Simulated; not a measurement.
# Angle-resolved view of the (100) face of fcc Rh (8-atom slab)

Wanted: the bands by layer, the work function or ionisation potential, and valence spectra of the (100) face of fcc Rh (8-atom slab).

Method: DFT, PBEsol, plane-wave PAW, default files, scalar-relativistic.

## (1) The structure

The cell holds 8 atoms: 8 Rh. Cell: a = 2.684 Å, b = 3.796 Å, c = 26.285 Å, α = 90.0°, β = 90.0°, γ = 135.0°. It derives from Rh. How the cell was made: stoichiometric; both faces alike. Regions: L1, 1 atom (1 Rh); L2, 1 atom (1 Rh); L3, 1 atom (1 Rh); mid, 2 atoms (2 Rh); rest, 3 atoms (3 Rh). Vacuum lies along c.

Structure file:

```cif
data_structure
_symmetry_space_group_name_H-M 'P 1'
_symmetry_Int_Tables_number 1
_cell_length_a 2.6840
_cell_length_b 3.7957
_cell_length_c 26.2849
_cell_angle_alpha 90.000
_cell_angle_beta 90.000
_cell_angle_gamma 135.000
_cell_volume 189.35
loop_
_atom_site_label
_atom_site_type_symbol
_atom_site_fract_x
_atom_site_fract_y
_atom_site_fract_z
_atom_site_occupancy
Rh1 Rh 0.00000 0.00000 0.75271 1
Rh2 Rh 0.00000 0.50000 0.68051 1
Rh3 Rh 0.00000 0.00000 0.60830 1
Rh4 Rh 0.00000 0.50000 0.53610 1
Rh5 Rh 0.00000 0.00000 0.46390 1
Rh6 Rh 0.00000 0.50000 0.39170 1
Rh7 Rh 0.00000 0.00000 0.31949 1
Rh8 Rh 0.00000 0.50000 0.24729 1
```

## (2) Relaxation

The cut or typed positions aren't at rest, and spectra shift with geometry, so the relaxation comes first. 2 atoms are held to stand for the bulk.

The input, input.yaml:

```yaml
crystal:
  lattice:
    - [2.6839652093, 0.0, 0.0]
    - [-2.6839652093, 2.6839652093, 0.0]
    - [0.0, 0.0, 26.28495]
  atoms:
    - { symbol: Rh, position: [1.0, 1.0, 0.752710201] }
    - { symbol: Rh, position: [1.0, 0.5, 0.680507286] }
    - { symbol: Rh, position: [1.0, 1.0, 0.608304372] }
    - { symbol: Rh, position: [1.0, 0.5, 0.536101457] }
    - { symbol: Rh, position: [1.0, 1.0, 0.463898543] }
    - { symbol: Rh, position: [1.0, 0.5, 0.391695628] }
    - { symbol: Rh, position: [1.0, 1.0, 0.319492714] }
    - { symbol: Rh, position: [1.0, 0.5, 0.247289799] }
kpoints:
  mp_grid: { grid: [16, 16, 1] }
scf:
  occupations: { method: fermi_dirac, width: 0.05 }
  n_extra_bands: 8
hamiltonian:
  xc: pbesol
  pseudopotentials: { kind: paw }
output:
  forces: true
  write_potential: true
  volumetric_format: []
relax:
  f_tol: 0.03
  max_steps: 45
  constraints: [{ sites: [3, 4] }]
```

Started as:

```
dft run input.yaml --threads 4 --pin off --max-ram 12288MiB --backend cpu --events-out ev --progress --plain --runs-dir out
```

Numbers of over 12 decimals in the logs are rounded to 6 here.

The log of the run:

```text
scf.n_extra_bands = 8 over 68 filled bands (N_el = 136.0): the run solves 76 bands
Engine: dft, aarch64-unknown-linux-gnu
Pseudopotentials: kind: paw
Pseudopotential: Rh, paw, valence charge 17, recommended cutoff 420 eV (normal), Rh.paw
Functional definition: PBEsol
  exchange = pbesol_x
  correlation = pbesol_c
Crystal: 8 atoms, lattice volume = 189.348 Å³
Basis set: ecut = 420 eV, 3763 PW (Γ), exchange–correlation on 36×54×360 points (8 copies of the dense FFT grid, shifted against one another)
Bands: 76, of which v1, the nominal top of the filled ones, is band 68 counted from 1 (67 counted from 0)
Symmetry: 16 space group operations
Space group: P4/nmm (ITA 129), of the structure as read, at distance tolerance 5.7e-5 Å
k-points: 45 of 256
Non-local potential: Rh, projectors of the file, l = 0: 3, l = 1: 2, l = 2: 2, l = 3: 1
PAW form: soft (Blöchl's): semilocal exchange-correlation on the pseudo side does not see the compensation charge
PAW frozen core: Rh, regenerated for the run's functional, and the local potential with it (the file was generated under x = pbe(κ = 0.804, μ = 0.219515), c = pbe(β = 0.066725))
PAW one-centre angular grid: Rh, 590 points (default); XC on 64 Gauss nodes
Initial density: superposition of atomic densities (neutral atoms: chi_scale 0, normalization atom), corrected by the library's trained network
Initial wavefunctions: pseudopotential atomic-orbital guess
Functional: x = pbesol(κ = 0.804, μ = 0.123457), c = pbesol(β = 0.046)
SCF iter   1: F=—  HF=-50707.406786 eV  |F-HF|=—  |Δ(HF+E_count)|=         —  Δρ=9.82e-3  dr2=5.35e-1  ethr=1.77e-3  ⟨swp⟩=7.4  Hψ=14836  notcnv=0
preconditioner: auto → LDOS  [metal: Δε(μ)=0.010 eV  Ē_g=4.035 eV  σ=0.050 eV  W_gap=0.05  n_scr=56 (ndim 8)  ℏωp=22.9 eV  f_vac=0.380  D(μ)=13.25/eV (n_scr^D=164)  β→1.0]
SCF iter   2: F=—  HF=-50707.403545 eV  |F-HF|=—  |Δ(HF+E_count)|=   3.24e-3  Δρ=9.82e-3  dr2=1.70e-1  ethr=3.94e-4  ⟨swp⟩=3.0  Hψ=6607  notcnv=0  defer=2
SCF iter   3: F=—  HF=-50707.363364 eV  |F-HF|=—  |Δ(HF+E_count)|=   4.02e-2  Δρ=1.22e-3  dr2=7.50e-3  ethr=1.25e-4  ⟨swp⟩=2.9  Hψ=6940  notcnv=0  defer=2
SCF iter   4: F=—  HF=-50707.363682 eV  |F-HF|=—  |Δ(HF+E_count)|=   3.18e-4  Δρ=4.10e-4  dr2=1.08e-3  ethr=5.51e-6  ⟨swp⟩=2.0  Hψ=5402  notcnv=0  defer=2
SCF iter   5: F=—  HF=-50707.363580 eV  |F-HF|=—  |Δ(HF+E_count)|=   1.02e-4  Δρ=1.64e-4  dr2=6.50e-5  ethr=7.96e-7  ⟨swp⟩=2.3  Hψ=5400  notcnv=0  defer=2
SCF iter   6: F=—  HF=-50707.363603 eV  |F-HF|=—  |Δ(HF+E_count)|=   2.27e-5  Δρ=8.02e-5  dr2=2.59e-5  ethr=1.65e-8  ⟨swp⟩=13.6  Hψ=38091  notcnv=0
SCF iter   7: F=-50707.363598 eV  HF=-50707.363598 eV  |F-HF|=4.43e-7  |Δ(HF+E_count)|=   4.45e-6  Δρ=3.86e-5  dr2=2.06e-6  ethr=1.65e-8  ⟨swp⟩=12.3  Hψ=34648  notcnv=0
SCF 1 converged in 7 iterations: F = -50707.363598 eV  dr2 = 2.06e-6
  Residual-converged pass: ⟨swp⟩=1.0  Hψ=3600  notcnv=0  max |occ|·‖R‖ = 7.1e-9 eV (tolerance 1.0e-8 eV)  dr2=2.06e-6  dr2_onsite=9.67e-8  max |Δocc| = 1.3e-10
  greatest PAW one-centre occupation: 1.000 electrons in one spin orbital (limit 2), on the Rh atom at site 5 (counted from 0), in its partial waves of l = 0
relax step   1: F+E_penalty+E_count = -50707.36359793 eV  Δ(F+E_penalty+E_count) = +0.000e0 eV  max|allowed force component| = 7.685e-1 eV/Å  Δτ_max = 0.0000 Å  (7 SCF iters, dr2 threshold 2.25e-5 eV, accepted)
Initial density: handed on by an earlier stage of this run
Initial wavefunctions: those handed on with the density
SCF iter   1: F=—  HF=-50707.548758 eV  |F-HF|=—  |Δ(HF+E_count)|=         —  Δρ=2.50e-2  dr2=7.27e0  ethr=3.10e-3  ⟨swp⟩=6.0  Hψ=9267  notcnv=0  defer=1
preconditioner: auto → LDOS  [metal: Δε(μ)=0.007 eV  Ē_g=4.178 eV  σ=0.050 eV  W_gap=0.03  n_scr=56 (ndim 8)  ℏωp=22.9 eV  f_vac=0.393  D(μ)=12.47/eV (n_scr^D=148)  β→1.0]
SCF iter   2: F=—  HF=-50707.454420 eV  |F-HF|=—  |Δ(HF+E_count)|=   9.43e-2  Δρ=1.12e-2  dr2=3.34e-1  ethr=3.10e-3  ⟨swp⟩=2.0  Hψ=4373  notcnv=0  defer=4
SCF iter   3: F=—  HF=-50707.421322 eV  |F-HF|=—  |Δ(HF+E_count)|=   3.31e-2  Δρ=5.21e-3  dr2=5.10e-2  ethr=2.46e-4  ⟨swp⟩=2.9  Hψ=6197  notcnv=0  defer=4
SCF iter   4: F=—  HF=-50707.411753 eV  |F-HF|=—  |Δ(HF+E_count)|=   9.57e-3  Δρ=1.01e-3  dr2=3.17e-3  ethr=3.75e-5  ⟨swp⟩=2.3  Hψ=5687  notcnv=0  defer=4
SCF iter   5: F=—  HF=-50707.411838 eV  |F-HF|=—  |Δ(HF+E_count)|=   8.53e-5  Δρ=4.51e-4  dr2=7.04e-4  ethr=2.33e-6  ⟨swp⟩=2.8  Hψ=5921  notcnv=0  defer=4
SCF iter   6: F=—  HF=-50707.411853 eV  |F-HF|=—  |Δ(HF+E_count)|=   1.48e-5  Δρ=2.08e-4  dr2=1.67e-4  ethr=5.18e-7  ⟨swp⟩=2.2  Hψ=4904  notcnv=0  defer=4
SCF iter   7: F=-50707.411861 eV  HF=-50707.411866 eV  |F-HF|=4.67e-6  |Δ(HF+E_count)|=   1.32e-5  Δρ=4.36e-5  dr2=8.80e-6  ethr=2.71e-8  ⟨swp⟩=12.2  Hψ=34766  notcnv=0
SCF 2 converged in 7 iterations: F = -50707.411861 eV  dr2 = 8.80e-6
  greatest PAW one-centre occupation: 1.000 electrons in one spin orbital (limit 2), on the Rh atom at site 6 (counted from 0), in its partial waves of l = 0
relax step   2: F+E_penalty+E_count = -50707.41186120 eV  Δ(F+E_penalty+E_count) = -4.826e-2 eV  max|allowed force component| = 5.050e-1 eV/Å  Δτ_max = 0.1920 Å  (7 SCF iters, dr2 threshold 3.69e-5 eV, accepted)
iter 1 solved again at ethr=5.40e-4 eV; its pass at ethr=3.10e-3 eV (dr2=7.34e-1 eV) is discarded
SCF iter   1: F=—  HF=-50707.466728 eV  |F-HF|=—  |Δ(HF+E_count)|=         —  Δρ=9.38e-3  dr2=8.02e-1  ethr=5.40e-4  ⟨swp⟩=1.2  Hψ=11088  notcnv=0
eigensolver tolerance schedule calibrated: the retry pair's looser diagonalisation under-reported the residual by θ = 0.08 (0.11/decade); ethr = c·dr2/N_el runs at the constant in force after the calibration composes with the one it found (an armed cap, an earlier calibration), c = 8.0e-2
preconditioner: auto → LDOS  [metal: Δε(μ)=0.007 eV  Ē_g=4.105 eV  σ=0.050 eV  W_gap=0.03  n_scr=56 (ndim 8)  ℏωp=22.9 eV  f_vac=0.388  D(μ)=12.82/eV (n_scr^D=148)  β→1.0]
SCF iter   2: F=—  HF=-50707.453795 eV  |F-HF|=—  |Δ(HF+E_count)|=   1.29e-2  Δρ=4.66e-3  dr2=6.63e-2  ethr=4.74e-4  ⟨swp⟩=2.2  Hψ=4479  notcnv=0
SCF iter   3: F=—  HF=-50707.446686 eV  |F-HF|=—  |Δ(HF+E_count)|=   7.11e-3  Δρ=2.14e-3  dr2=1.05e-2  ethr=3.92e-5  ⟨swp⟩=3.2  Hψ=7108  notcnv=0
SCF iter   4: F=—  HF=-50707.444858 eV  |F-HF|=—  |Δ(HF+E_count)|=   1.83e-3  Δρ=4.06e-4  dr2=8.67e-4  ethr=6.18e-6  ⟨swp⟩=2.3  Hψ=5683  notcnv=0
SCF iter   5: F=—  HF=-50707.444830 eV  |F-HF|=—  |Δ(HF+E_count)|=   2.84e-5  Δρ=2.06e-4  dr2=1.59e-4  ethr=5.12e-7  ⟨swp⟩=2.6  Hψ=5281  notcnv=0
SCF iter   6: F=—  HF=-50707.444845 eV  |F-HF|=—  |Δ(HF+E_count)|=   1.57e-5  Δρ=7.02e-5  dr2=1.82e-5  ethr=9.39e-8  ⟨swp⟩=2.1  Hψ=4979  notcnv=0
SCF iter   7: F=-50707.444846 eV  HF=-50707.444845 eV  |F-HF|=2.78e-7  |Δ(HF+E_count)|=   3.86e-8  Δρ=1.89e-5  dr2=8.37e-7  ethr=9.42e-9  ⟨swp⟩=12.4  Hψ=31883  notcnv=0
SCF 3 converged in 7 iterations: F = -50707.444846 eV  dr2 = 8.37e-7
relax step   3: F+E_penalty+E_count = -50707.44484559 eV  Δ(F+E_penalty+E_count) = -3.298e-2 eV  max|allowed force component| = 3.363e-2 eV/Å  Δτ_max = 0.0771 Å  (7 SCF iters, dr2 threshold 1.59e-5 eV, accepted)
SCF iter   1: F=—  HF=-50707.444787 eV  |F-HF|=—  |Δ(HF+E_count)|=         —  Δρ=2.52e-4  dr2=5.45e-5  ethr=6.97e-6  ⟨swp⟩=2.0  Hψ=5623  notcnv=0  defer=2
preconditioner: auto → LDOS  [metal: Δε(μ)=0.018 eV  Ē_g=4.104 eV  σ=0.050 eV  W_gap=0.09  n_scr=56 (ndim 8)  ℏωp=22.9 eV  f_vac=0.387  D(μ)=12.88/eV (n_scr^D=148)  β→1.0]
SCF iter   2: F=—  HF=-50707.444965 eV  |F-HF|=—  |Δ(HF+E_count)|=   1.78e-4  Δρ=1.04e-4  dr2=3.55e-5  ethr=4.00e-8  ⟨swp⟩=3.3  Hψ=7965  notcnv=0  defer=2
SCF iter   3: F=—  HF=-50707.444961 eV  |F-HF|=—  |Δ(HF+E_count)|=   4.36e-6  Δρ=3.37e-5  dr2=2.59e-6  ethr=2.61e-8  ⟨swp⟩=2.2  Hψ=5665  notcnv=0  defer=2
SCF iter   4: F=—  HF=-50707.444960 eV  |F-HF|=—  |Δ(HF+E_count)|=   3.81e-7  Δρ=8.42e-6  dr2=6.78e-7  ethr=1.90e-9  ⟨swp⟩=2.8  Hψ=6729  notcnv=0  defer=2
SCF iter   5: F=—  HF=-50707.444960 eV  |F-HF|=—  |Δ(HF+E_count)|=   1.83e-8  Δρ=3.74e-6  dr2=2.00e-7  ethr=4.98e-10  ⟨swp⟩=1.6  Hψ=4091  notcnv=0  defer=2
SCF iter   6: F=-50707.444960 eV  HF=-50707.444960 eV  |F-HF|=1.19e-8  |Δ(HF+E_count)|=   3.70e-9  Δρ=9.44e-7  dr2=1.31e-8  ethr=7.35e-11  ⟨swp⟩=10.2  Hψ=26391  notcnv=0
SCF 4 converged in 6 iterations: F = -50707.444960 eV  dr2 = 1.31e-8
relax step   4: F+E_penalty+E_count = -50707.44496035 eV  Δ(F+E_penalty+E_count) = -1.148e-4 eV  max|allowed force component| = 5.205e-3 eV/Å  Δτ_max = 0.0025 Å  (6 SCF iters, accepted)
NSCF: frozen V_eff on 45 k-points
the band table was solved once a step of the walk had ended and its energy, with any forces and stress, was formed, with the checks that follow a solve (14199 applications of the Hamiltonian). They found nothing against the state; the energy, forces and stress were not computed again (output.eigenvalues in the input reference)
WARN: The output density's exchange-correlation potential varies sharply where the density is thin. Do not read a vacuum level from v_tot or v_xc, or from such a field of the output density. On a cell that repeats whose density bears no net charge and no dipole along the vacuum's axis use v_es (v_loc + v_h of the components); under efield.dipole_correction with no amplitude use v_es + v_field, which holds any externa [...]
SCF converged after 6 iterations
Free energy (F): -50707.444960 eV
Harris-Foulkes:  -50707.444960 eV  (|F-HF|=1.19e-8)
Internal energy: -50707.341371 eV  (E = F + TS)
E sigma→0 (E₀):  -50707.393165 eV
Entropy (-TS):   -0.103590 eV (-12.949 meV/atom)
Fermi energy:    10.757612 eV
--- Per-component energies (eV) ---
  E_band       = -2248.595943
  E_kinetic    = 4585.039841
  E_local      = -202067.567795  (includes V_loc(G=0)·N_el)
  E_nonlocal   = 2855.138205
  E_hartree    = 98387.144533
  E_xc         = -1762.012188
  E_vxc        = -2219.823551  (∫ρ·V_xc dr)
  E_paw        = -28192.242230  (= ΣΔE_a)
  E_vpaw       = -2175.647937  (= ΣTr[D̂ρ^β])
  E_aug_tail   = 0.006427  (compensation charges beyond the density's cutoff)
  E_ewald      = 75484.942241
  E_core_change = 2.209598  (= ΣΔE_core)
  E_smearing   = -0.103590  (= −TS)
  E_closure    = -0.000000  (closes the sum)
  Σ components = -50707.444960   (vs F -50707.444960, Δ=0.00e0)
--- Forces (eV/Å), atoms counted from 1 ---
  atom   1  Rh     0.00000000    -0.00000000    -0.00163849
  atom   2  Rh     0.00000000    -0.00000000     0.00437362
  atom   3  Rh    -0.00000000    -0.00000000    -0.00520461
  atom   4  Rh     0.00000000    -0.00000000    -0.17014915
  atom   5  Rh     0.00000000    -0.00000000     0.17014915
  atom   6  Rh    -0.00000000    -0.00000000     0.00520461
  atom   7  Rh     0.00000000    -0.00000000    -0.00437362
  atom   8  Rh    -0.00000000     0.00000000     0.00163849
  max |Σ_I F_I| component: 1.21e-17 eV/Å
--- Band table (eV; the first three rows and the last of 45) ---
  k-point 0: bands = [... 64 lower, 9.9183, 10.0900, 10.2752, 10.4185, 10.7126, 10.7126, 10.7998, 11.1176, ... 4 higher]
  k-point 1: bands = [... 64 lower, 9.8958, 10.0726, 10.3389, 10.4650, 10.5066, 10.6605, 10.9439, 11.0081, ... 4 higher]
  k-point 2: bands = [... 64 lower, 9.8382, 9.8779, 10.2054, 10.2189, 10.3465, 10.4405, 10.5802, 10.8277, ... 4 higher]
  k-point 44: bands = [... 64 lower, 11.6516, 11.6516, 11.7480, 11.7480, 11.7616, 11.7616, 12.2160, 12.2160, ... 4 higher]
--- Relaxed structure (4 steps of the walk, 4 accepted, 0 SCFs on fresh bases) ---
  F+E_penalty+E_count = -50707.44496035 eV   max|allowed force component| = 5.205e-3 eV/Å
  atoms:
    - { symbol: Rh, position: [1.000000, 1.000000, 0.748369] }
    - { symbol: Rh, position: [1.000000, 0.500000, 0.679866] }
    - { symbol: Rh, position: [1.000000, 1.000000, 0.607856] }
    - { symbol: Rh, position: [1.000000, 0.500000, 0.536101457] }
    - { symbol: Rh, position: [1.000000, 1.000000, 0.463898543] }
    - { symbol: Rh, position: [1.000000, 0.500000, 0.392144] }
    - { symbol: Rh, position: [1.000000, 1.000000, 0.320134] }
    - { symbol: Rh, position: [1.000000, 0.500000, 0.251631] }
```

Run time: 32 s. Hardware: 4 threads of Arm Neoverse V2, shared host; peak memory 0.88 GiB; 2.1 min of CPU time.

The steps of the relaxation:

```csv
step,energy less that of the first step (eV),largest force component (eV/Å)
1,0.0000,0.7685
2,-0.0483,0.5050
3,-0.0812,0.0336
4,-0.0814,0.0052
```

Forces are held to the 16 operations that the run works with; a distortion that breaks them can't arise in this run.

The atoms that moved most (Å):

```csv
atom,dx,dy,dz,length
Rh8,0.000,0.000,0.114,0.114
Rh1,0.000,0.000,-0.114,0.114
Rh2,0.000,0.000,-0.017,0.017
Rh7,0.000,0.000,0.017,0.017
Rh6,0.000,0.000,0.012,0.012
Rh3,0.000,0.000,-0.012,0.012
```

This step gave:

```
free energy               : -50707.4450 eV
energy at zero smearing   : -50707.3932 eV
smearing term TS          : 0.1036 eV
Fermi energy              : 10.76 eV
symmetry operations       : 16
work function, upper face : 5.215 eV
work function, lower face : 5.215 eV
```

The relaxation ends 10 meV an atom lower, with a largest force component of 0.0052 eV/Å on the free atoms.

## (3) Bands by layer

This is the main run. States are solved along the surface zone's path and weighed by where they lie along the normal, since photoemission sees the top layers.

The input, input.yaml:

```yaml
crystal:
  lattice:
    - [2.6839652093, 0.0, 0.0]
    - [-2.6839652093, 2.6839652093, 0.0]
    - [0.0, 0.0, 26.28495]
  atoms:
    - { symbol: Rh, position: [1.0, 1.0, 0.7483686322] }
    - { symbol: Rh, position: [1.0, 0.5, 0.6798656037] }
    - { symbol: Rh, position: [1.0, 1.0, 0.6078555876] }
    - { symbol: Rh, position: [1.0, 0.5, 0.536101457] }
    - { symbol: Rh, position: [1.0, 1.0, 0.463898543] }
    - { symbol: Rh, position: [1.0, 0.5, 0.3921444124] }
    - { symbol: Rh, position: [1.0, 1.0, 0.3201343963] }
    - { symbol: Rh, position: [1.0, 0.5, 0.2516313678] }
kpoints:
  mp_grid: { grid: [20, 20, 1] }
scf:
  occupations: { method: fermi_dirac, width: 0.05 }
  n_extra_bands: 8
hamiltonian:
  xc: pbesol
  pseudopotentials: { kind: paw }
output:
  forces: true
  write_potential: true
  volumetric_format: []
  efg: { contact_densities: true }
  dos:
    projected: true
    de: 0.05
    e_range: [-30, 12]
    method: { smearing: { sigma: 0.15, scheme: gaussian } }
  eigenstates:
    kpoints:
      - [0.5, 0.0, 0.0]
      - [0.45833333, 0.0, 0.0]
      - [0.41666667, 0.0, 0.0]
      - [0.375, 0.0, 0.0]
      - [0.33333333, 0.0, 0.0]
      - [0.29166667, 0.0, 0.0]
      # [... 29 more points ...]
      - [0.05555556, 0.05555556, 0.0]
      - [0.02777778, 0.02777778, 0.0]
    e_range: [-8.0, 4.0]
    unfold:
      supercell_matrix: [[1, 0, 0], [0, 1, 0], [0, 0, 1]]
      layers:
        axis: 3
        edges: [0.099453, 0.356139, 0.395492, 0.604508, 0.64386, 0.900547]
```

The log of the run:

```text
[...]
Rh: output.efg is read without spin–orbit coupling, which moves field gradients at and beside such atoms by some per cent and up to a factor of two; PAW files take it under magnetization.noncollinear and magnetization.spin_orbit
[...]
Crystal: 8 atoms, lattice volume = 189.348 Å³
Basis set: ecut = 420 eV, 3763 PW (Γ), exchange–correlation on 36×54×360 points (8 copies of the dense FFT grid, shifted against one another)
Bands: 76, of which v1, the nominal top of the filled ones, is band 68 counted from 1 (67 counted from 0)
Symmetry: 16 space group operations
[...]
k-points: 66 of 400
[...]
SCF iter   1: F=—  HF=-50707.497837 eV  |F-HF|=—  |Δ(HF+E_count)|=         —  Δρ=1.01e-2  dr2=4.37e-1  ethr=1.77e-3  ⟨swp⟩=7.5  Hψ=21823  notcnv=0
[...]
SCF iter   9: F=-50707.450140 eV  HF=-50707.450140 eV  |F-HF|=4.11e-9  |Δ(HF+E_count)|=   5.69e-8  Δρ=3.42e-6  dr2=2.92e-8  ethr=7.35e-11  ⟨swp⟩=10.3  Hψ=43040  notcnv=0
the search or the solves at the SCF's close seem to have found levels that the self-consistency loop had missed (the run counts 1). By its estimate they hold 9.17e-9 electrons. The energies and the density leave them out; if the run goes on with those levels, later outputs use occupations computed again with them
SCF 1 converged in 9 iterations: F = -50707.450140 eV  dr2 = 2.92e-8
[...]
NSCF: frozen V_eff on 37 k-points
[...]
SCF converged after 9 iterations
Free energy (F): -50707.450140 eV
[...]
Internal energy: -50707.356625 eV  (E = F + TS)
E sigma→0 (E₀):  -50707.403382 eV
Entropy (-TS):   -0.093515 eV (-11.689 meV/atom)
Fermi energy:    10.752130 eV
[...]
--- Forces (eV/Å), atoms counted from 1 ---
  atom   1  Rh    -0.00000000     0.00000000     0.00083604
  atom   2  Rh     0.00000000     0.00000000    -0.00588773
  atom   3  Rh    -0.00000000     0.00000000    -0.00564039
  atom   4  Rh     0.00000000     0.00000000    -0.14772936
  atom   5  Rh     0.00000000     0.00000000     0.14772936
  atom   6  Rh     0.00000000     0.00000000     0.00564039
  atom   7  Rh    -0.00000000     0.00000000     0.00588773
  atom   8  Rh    -0.00000000     0.00000000    -0.00083604
  max |Σ_I F_I| component: 1.17e-17 eV/Å
--- PAW observables at the nuclei: V_zz in 10²¹ V/m², potentials from the cell's mean, atoms counted from 1 ---
  atom   1  Rh V_zz =    +1.798654   η = 0.0000   by run symmetry: allowed
            electrostatic potential = -7017.587807 V   contact ρ = 788675.181930 e/Å³
  atom   2  Rh V_zz =    -1.390169   η = 0.0000   by run symmetry: allowed
            electrostatic potential = -7016.992988 V   contact ρ = 788685.163269 e/Å³
  atom   3  Rh V_zz =    +0.471112   η = 0.0000   by run symmetry: allowed
            electrostatic potential = -7017.068587 V   contact ρ = 788683.967311 e/Å³
  atom   4  Rh V_zz =    -0.019976   η = 0.0000   by run symmetry: allowed
            electrostatic potential = -7017.095502 V   contact ρ = 788683.355446 e/Å³
  atom   5  Rh V_zz =    -0.019976   η = 0.0000   by run symmetry: allowed
            electrostatic potential = -7017.095502 V   contact ρ = 788683.355446 e/Å³
  atom   6  Rh V_zz =    +0.471112   η = 0.0000   by run symmetry: allowed
            electrostatic potential = -7017.068587 V   contact ρ = 788683.967311 e/Å³
  atom   7  Rh V_zz =    -1.390169   η = 0.0000   by run symmetry: allowed
            electrostatic potential = -7016.992988 V   contact ρ = 788685.163269 e/Å³
  atom   8  Rh V_zz =    +1.798654   η = 0.0000   by run symmetry: allowed
            electrostatic potential = -7017.587807 V   contact ρ = 788675.181930 e/Å³
--- Band table (eV; the first three rows and the last of 66) ---
  k-point 0: bands = [... 64 lower, 9.9129, 10.0864, 10.2731, 10.4129, 10.7094, 10.7094, 10.7930, 11.1120, ... 4 higher]
  k-point 1: bands = [... 64 lower, 9.8968, 10.0793, 10.4340, 10.4791, 10.5104, 10.6071, 10.9665, 10.9840, ... 4 higher]
  k-point 2: bands = [... 64 lower, 9.8615, 9.9793, 10.2079, 10.3625, 10.4351, 10.5053, 10.7546, 10.8434, ... 4 higher]
  k-point 65: bands = [... 64 lower, 11.6507, 11.6507, 11.7393, 11.7393, 11.7562, 11.7562, 12.2117, 12.2117, ... 4 higher]
```

It took 23 s on 4 threads; peak memory 1.1 GiB.

Reading the cycles: dr2 is the Hartree energy of the density residual (eV), the measure of convergence; HF is the Harris–Foulkes estimate of the energy, which meets the free energy F at convergence.

This step gave:

```
free energy                                    : -50707.4501 eV
energy at zero smearing                        : -50707.4034 eV
smearing term TS                               : 0.09352 eV
Fermi energy                                   : 10.75 eV
zero of energy                                 : Fermi level
share of occupied states in no projected shell : 0.0116 of the occupied states in the window
DOS at the Fermi level                         : 11.41 states/eV/cell
work function, upper face                      : 5.226 eV
work function, lower face                      : 5.226 eV
```

[end of part 1 of 3]

[Logs are printed without paths, hosts, clocks, repeated set-up lines and the standing remarks that a program may print on its own settings, such as how far it seeks lower states.]

[Hosts, paths, dates, database ids (printed as entryN), source tags and the programs' standing remarks are cut or masked in the printed files.]

[Maps of the electrostatic potential energy from the program leave out the sawtooth potential of an applied field or a dipole correction, so their vacuum need not be flat; work functions include it.]
